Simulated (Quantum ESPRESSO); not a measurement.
**Energy-loss spectra of AlN at finite momentum**

What would EELS show for AlN at finite q?

Program: Quantum ESPRESSO 7.5. Level of theory: DFT, PBE, plane waves with norm-conserving potentials (PseudoDojo), scalar-relativistic, Liouville-Lanczos linear response at finite momentum transfer. Results are calculated unless marked as measured.

This is a report of a sequence of runs, with most program output left out.

### Step 1. Starting point

It takes space group F-43m (No. 216, cubic). Conventional cell: a = 4.368 Å, b = 4.368 Å, c = 4.368 Å, α = 90.00°, β = 90.00°, γ = 90.00°. Al has 4 N at 1.89 Å nearest. Nearest to N lie 4 Al at 1.89 Å. Farther neighbours and most contacts between anions are not listed.

### Step 2. Ground state

The self-consistent density comes first; it also tells whether there is a gap, which decides the occupations and the need for a Drude term.

This step: DFT, PBE, plane waves with norm-conserving potentials (PseudoDojo), scalar-relativistic, ground state (Quantum ESPRESSO 7.5).

scf.in

```
&control
  calculation = 'scf'
  prefix = 'x'
  outdir = './tmp'
  pseudo_dir = './'
  verbosity = 'high'
/
&system
  ibrav = 0
  nat = 2
  ntyp = 2
  ecutwfc = 90
  occupations = 'smearing'
  smearing = 'fd'
  degauss = 0.003675
  nbnd = 8
/
&electrons
  conv_thr = 1e-09
  electron_maxstep = 100
/
ATOMIC_SPECIES
  Al 1.0 Al.upf
  N 1.0 N.upf
CELL_PARAMETERS angstrom
  0.000000000000 2.183993559600 2.183993559600
  2.183993559600 0.000000000000 2.183993559600
  2.183993559600 2.183993559600 0.000000000000
ATOMIC_POSITIONS crystal
  Al 0.000000000000 0.000000000000 0.000000000000
  N 0.250000000000 0.250000000000 0.250000000000
K_POINTS automatic
  9 9 9 0 0 0
```

Launch:

```bash
> mpirun -n 4 pw.x -nk 4 -in scf.in
```

Elapsed: 3.1 s, on 4 MPI ranks of Arm Neoverse V2, shared host; peak memory 0.06 GiB.

Numbers from this step:

* total energy: -25.59 Ry
* gap on the k-mesh: 3.508 eV
* direct gap on the mesh: 4.192 eV

There is a gap, 3.51 eV on this mesh (points off the mesh can give less).

### Step 3. Ground state with the final occupations

The ground state once more, with the occupations that the first run showed to fit.

Edit scf.in of step 2 so:

```diff
@@ -12,6 +12,3 @@
   ecutwfc = 90
-  occupations = 'smearing'
-  smearing = 'fd'
-  degauss = 0.003675
-  nbnd = 8
+  occupations = 'fixed'
 /
```

Launch:

```bash
> mpirun -n 4 pw.x -nk 4 -in scf.in
```

It took 4.3 s on 4 MPI ranks; peak memory 0.05 GiB.

### Step 4. Loss function, TDDFT

The inverse dielectric function at finite momentum is what electrons and inelastic X-rays measure.

This step: DFT, PBE, plane waves with norm-conserving potentials (PseudoDojo), scalar-relativistic, Liouville-Lanczos linear response at finite momentum transfer (Quantum ESPRESSO 7.5).

eels.in

```
&lr_input
  prefix = 'x'
  outdir = './tmp'
  restart = .false.
/
&lr_control
  calculator = 'lanczos'
  itermax = 300
  q1 = 0.14747
  q2 = 0.0
  q3 = 0.0
  approximation = 'TDDFT'
  pseudo_hermitian = .true.
/
```

spectrum.in

```
&lr_input
  prefix = 'x'
  outdir = './tmp'
  eels = .true.
  itermax0 = 300
  itermax = 20000
  extrapolation = 'osc'
  epsil = 0.02205
  units = 1
  start = 0.0
  end = 40
  increment = 0.08
/
```

Launch:

```bash
> mpirun -n 4 turbo_eels.x -nk 4 -in eels.in
> turbo_spectrum.x -in spectrum.in
```

The job ended after 1.8 min (4 MPI ranks; peak memory 0.13 GiB; 7 min of CPU time).

Read-outs, printed or worked out from the files:

| Item | Value |
| --- | --- |
| f-sum rule violated by | 32.02 % |
| centre of weight of the strongest loss peak in the window | 21.56 eV |

|q| = 0.30 Å⁻¹. The momentum lies along (1.00, 0.00, 0.00); sum at mesh points, not converged in k. Table of loss function −Im 1/ε(q,E), q = 0.30 Å⁻¹ by energy loss; read off at these points:

```
energy loss (eV)  loss function −Im 1/ε(q,E), q = 0.30 Å⁻¹
             0.0                                         0
             2.0                                   0.00281
             4.0                                   0.00751
             6.0                                    0.0464
             8.0                                    0.0894
            10.0                                     0.137
            12.0                                     0.206
            14.0                                     0.319
            16.0                                     0.533
            18.0                                     0.992
            20.0                                      1.95
            21.5                                      2.53
            22.0                                      2.46
            24.0                                      1.48
            26.0                                     0.844
            28.0                                     0.602
            30.0                                     0.532
            32.0                                     0.528
            34.0                                     0.500
            36.0                                     0.399
            38.0                                     0.284
            40.0                                     0.208
```

The loss function −Im 1/ε(q,E), q = 0.30 Å⁻¹ has its highest peak at 21.5 eV.

### Step 5. Loss function, RPA

At finite momentum transfer the loss function −Im 1/ε shows plasmons and single-particle transitions.

Edit eels.in of step 4 so:

```diff
@@ -11,3 +11,3 @@
   q3 = 0.0
-  approximation = 'TDDFT'
+  approximation = 'RPA_with_CLFE'
   pseudo_hermitian = .true.
```

spectrum.in is that of step 4.

The job ended after 1.8 min (4 MPI ranks; peak memory 0.13 GiB).

This step gave:

- f-sum rule violated by: 34.19 %

|q| = 0.30 Å⁻¹. The momentum lies along (1.00, 0.00, 0.00); sum at mesh points, not converged in k. The loss function −Im 1/ε(q,E), q = 0.30 Å⁻¹ by energy loss; read off at these points:

energy loss (eV), loss function −Im 1/ε(q,E), q = 0.30 Å⁻¹ and a bar:
```
      0.0       0.00 
      1.0       0.00 
      2.0       0.00 
      3.0       0.00 
      4.0       0.01 
      5.0       0.02 
      6.0       0.05 #
      7.0       0.07 #
      8.0       0.09 #
      9.0       0.11 #
     10.0       0.14 ##
     11.0       0.17 ##
     12.0       0.21 ###
     13.0       0.26 ###
     14.0       0.32 ####
     15.0       0.41 #####
     16.0       0.53 #######
     17.0       0.72 #########
     18.0       0.98 ############
     19.0       1.37 #################
     20.0       1.87 #######################
     21.0       2.32 #############################
     21.5       2.40 ##############################
     22.0       2.35 #############################
     23.0       1.93 ########################
     24.0       1.43 ##################
     25.0       1.05 #############
     26.0       0.80 ##########
     27.0       0.64 ########
     28.0       0.55 #######
     29.0       0.50 ######
     30.0       0.47 ######
     31.0       0.47 ######
     32.0       0.47 ######
     33.0       0.48 ######
     34.0       0.48 ######
     35.0       0.47 ######
     36.0       0.43 #####
     37.0       0.38 #####
     38.0       0.32 ####
     39.0       0.28 ###
     40.0       0.24 ###
```

The centre of weight of the strongest loss peak stays at 21.6 eV, at about the same cost.

### Step 6. Outcome

```json
{
 "centre of weight of the strongest loss peak in the window (loss function, TDDFT, q = 0.30 per Å)": "21.6 eV",
 "centre of weight of the strongest loss peak in the window (loss function, RPA, q = 0.30 per Å)": "21.6 eV"
}
```

What this shows: The centre of weight of the loss peak changes by under 1 % in “loss function, RPA”. At q = 0.30 Å⁻¹ the loss function has distinct maxima near 21.5 eV. Heights and fine structure depend on the k-mesh and the broadening typed, and on the length of the Lanczos chain. The window ends at 40 eV, and stronger loss can lie above it. Excitons are missing, and the PBE gap shifts the onset of loss.

[Machine, clock, banner and «Message from routine» lines are left out of the logs.]

[Logs are printed without paths, hosts, clocks, repeated set-up lines and the standing remarks that a program may print on its own settings, such as how far it seeks lower states.]

[Hosts, paths, dates, database ids (printed as entryN), source tags and the programs' standing remarks are cut or masked in the printed files.]
